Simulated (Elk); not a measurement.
**Magnetic state of LaCo2P2 from several starts**

Aim: find out whether LaCo2P2 carries moments, and which collinear order costs least.

Program: Elk 11.2.3 (patched build). Level of theory: PBE; all-electron APW+lo, Dirac cores, scalar-relativistic bands. Results are calculated unless marked as measured.

**Measured values to reproduce.**

“Co-existence of short- and long-range magnetic order in LaCo2P2” (2021, arxiv:2107.02560) quotes from earlier work for LaCo2P2, tetragonal ThCr2Si2-type (polycrystalline, earlier study): moment (ordered moment per Co, perpendicular to [001]) 0.44 ± 0.03 μB [Literature value from an earlier neutron study; in-plane direction not resolved by powder …].

Most raw output is cut from this account.

### 1. The starting structure

The structure is tetragonal, space group I4/mmm (No. 139). The conventional cell has a = 3.800 Å, b = 3.800 Å, c = 11.014 Å, α = 90.00°, β = 90.00°, γ = 90.00°. Nearest to La lie 8 P at 3.15 Å and 8 Co at 3.35 Å. Nearest to Co lie 4 P at 2.20 Å and 4 Co at 2.69 Å and 4 La at 3.35 Å. P has 4 Co at 2.20 Å and 4 La at 3.15 Å nearest. Farther neighbours are not listed.

Coordinates:

```cif
data_structure
_symmetry_space_group_name_H-M 'P 1'
_symmetry_Int_Tables_number 1
_cell_length_a 6.1277
_cell_length_b 6.1277
_cell_length_c 6.1277
_cell_angle_alpha 143.870
_cell_angle_beta 143.870
_cell_angle_gamma 52.022
_cell_volume 79.54
loop_
_atom_site_label
_atom_site_type_symbol
_atom_site_fract_x
_atom_site_fract_y
_atom_site_fract_z
_atom_site_occupancy
La1 La 0.00000 0.00000 0.00000 1
Co2 Co 0.75000 0.25000 0.50000 1
Co3 Co 0.25000 0.75000 0.50000 1
P4 P 0.35035 0.35035 0.00000 1
P5 P 0.64965 0.64965 0.00000 1
```

The cell comes from a database of computed structures and need not be the stable phase.

### 2. Order 1, typed as ferro ++

The parallel start comes first: it fits the smallest cell, keeps the most symmetry and shows whether parallel moments form.

The last three numbers of an atom's line are a seed field in its sphere. It points against the wanted moment and shrinks by the factor reducebf each loop.

Contents of elk.in:

```
tasks
  0

xctype
  20

rgkmax
  7.0

nempty
  8

swidth
  0.003675

reducebf
  0.5

epsengy
  1e-05

maxscl
  100

lmaxi
  3

spinpol
  .true.

sppath
  './'

avec
  -3.59083740635 3.59083740635 10.40681631641
  3.59083740635 -3.59083740635 10.40681631641
  3.59083740635 3.59083740635 -10.40681631641

atoms
  3
  'La.in'
  1
  0.0000000000 0.0000000000 0.0000000000   0.000000 0.000000 0.000000
  'Co.in'
  2
  0.7500000000 0.2500000000 0.5000000000   0.000000 0.000000 -0.100000
  0.2500000000 0.7500000000 0.5000000000   0.000000 0.000000 -0.100000
  'P.in'
  2
  0.3503490900 0.3503490900 0.0000000000   0.000000 0.000000 0.000000
  0.6496509100 0.6496509100 0.0000000000   0.000000 0.000000 0.000000

ngridk
  14 14 14
```

The run is started by

```console
$ OMP_NUM_THREADS=4 elk
```

It took 20 min on 4 threads of Arm Neoverse V1, shared host; peak memory 0.62 GiB.

Spin moment in the muffin-tin sphere by atom:

```csv
atom,spin moment in the muffin-tin sphere (μB)
La1,0.016
Co2,0.493
Co3,0.493
P4,0.009
P5,0.009
```

This step gave:

```
density of states at the Fermi level : 3.354 states/eV/cell
moment between the spheres           : 0.01064 μB
magnetization                        : 1.030 μB
final state                          : ferromagnetic
```

After 20 cycles the largest moment stands at 0.493 μB.

### 3. Start 2: antiferro +-

An opposed order shows whether the pairs that it reverses prefer unlike signs.

Edit elk.in of step 2 so:

```diff
@@ -46,3 +46,3 @@
   0.7500000000 0.2500000000 0.5000000000   0.000000 0.000000 -0.100000
-  0.2500000000 0.7500000000 0.5000000000   0.000000 0.000000 -0.100000
+  0.2500000000 0.7500000000 0.5000000000   0.000000 0.000000 0.100000
   'P.in'
```

The run is started by

```console
$ OMP_NUM_THREADS=4 elk
```

Elapsed: 44 min, on 4 threads; peak memory 0.62 GiB.

The moments died away, and this build then starts once more from a stronger push, within the same count of loops. That gave no lower state.

Spin moment in the muffin-tin sphere by atom:

```csv
atom,spin moment in the muffin-tin sphere (μB)
La1,0.0000
Co2,0.0001
Co3,-0.0001
P4,0.0000
P5,0.0000
```

This step gave:

* final state: non-magnetic

It lies 16.6 meV a seeded atom over the first start.

### 4. Run 3 (no spin polarisation)

This run holds no moments, which gives a state to set the others against.

Edit elk.in of step 3 so:

```diff
@@ -15,5 +15,2 @@
 
-reducebf
-  0.5
-
 epsengy
@@ -26,5 +23,2 @@
   3
-
-spinpol
-  .true.
 
@@ -45,4 +39,4 @@
   2
-  0.7500000000 0.2500000000 0.5000000000   0.000000 0.000000 -0.100000
-  0.2500000000 0.7500000000 0.5000000000   0.000000 0.000000 0.100000
+  0.7500000000 0.2500000000 0.5000000000   0.000000 0.000000 0.000000
+  0.2500000000 0.7500000000 0.5000000000   0.000000 0.000000 0.000000
   'P.in'
```

The run is started by

```console
$ OMP_NUM_THREADS=4 elk
```

Elapsed: 2.7 min, on 4 threads; peak memory 0.3 GiB; 11 min of CPU time.

Read from the output:

```yaml
density_of_states_at_the_fermi_level: 5.414 states/eV/cell
final_state: non-magnetic (no spin polarisation)
```

It lies 16.6 meV a seeded atom over the first start.

### 5. Ranking

These are free energies at a smearing of 0.1 eV, so its entropy term is in the differences. They are divided by the number of seeded atoms, so that cells of unlike size compare.

Orders:

```csv
start,final state,typed order kept,energy over the lowest (meV a seeded atom),largest sphere moment (μB),net moment (μB a primitive cell),DOS at the Fermi level (states/eV a primitive cell),mesh matched,CPU time (s)
ferro ++,ferromagnetic,yes,0,0.4931,1.03,3.354,yes,4653
antiferro +-,non-magnetic,no,16.64,1.46e-4,0,5.414,yes,10358
no spin polarisation,non-magnetic,-,16.64,0,0,5.414,yes,641
```

### 6. Summary of results

| Item | Value |
| --- | --- |
| lowest state found | ferromagnetic (typed ferro ++) |
| largest site moment | 0.493 μB |
| next state | non-magnetic, 16.6 meV a seeded atom higher |
| energy gained by spin polarisation | 16.6 meV a seeded atom |

The lowest state found is ferromagnetic, reached from the start ferro ++, with moments up to 0.493 μB. Spin polarisation gains little. 1 start left the typed pattern (a sign turned or a seeded moment died), so such an energy belongs to the state reached, not the one typed. Only 3 starts are shown; other collinear patterns, canted and longer-period orders are not. Computed site moments are spin alone, inside the muffin-tin sphere; measured ones also hold the orbital part and what lies outside the sphere, and fluctuations can lower them.

Comparison with the measured values:

| quantity | measured | PBE |
| --- | --- | --- |
| moment (Co) (μB) | 0.44 | 0.49 (+12.1 %) |

Measured values from arxiv:2107.02560 (2021).

**Verdict.** The moment is off by +12.1 %. No cell relaxation is part of this session.

[Logs and program files are shortened in this print: banners, set-up blocks, solver, clock and traceback lines can be left out without a mark of their own.]

[Logs are printed without paths, hosts, clocks, repeated set-up lines and the standing remarks that a program may print on its own settings, such as how far it seeks lower states.]

[Hosts, paths, dates, database ids (printed as entryN), source tags and the programs' standing remarks are cut or masked in the printed files.]

[Where a cell is said to come from a database of computed structures, the database is the Materials Project.]
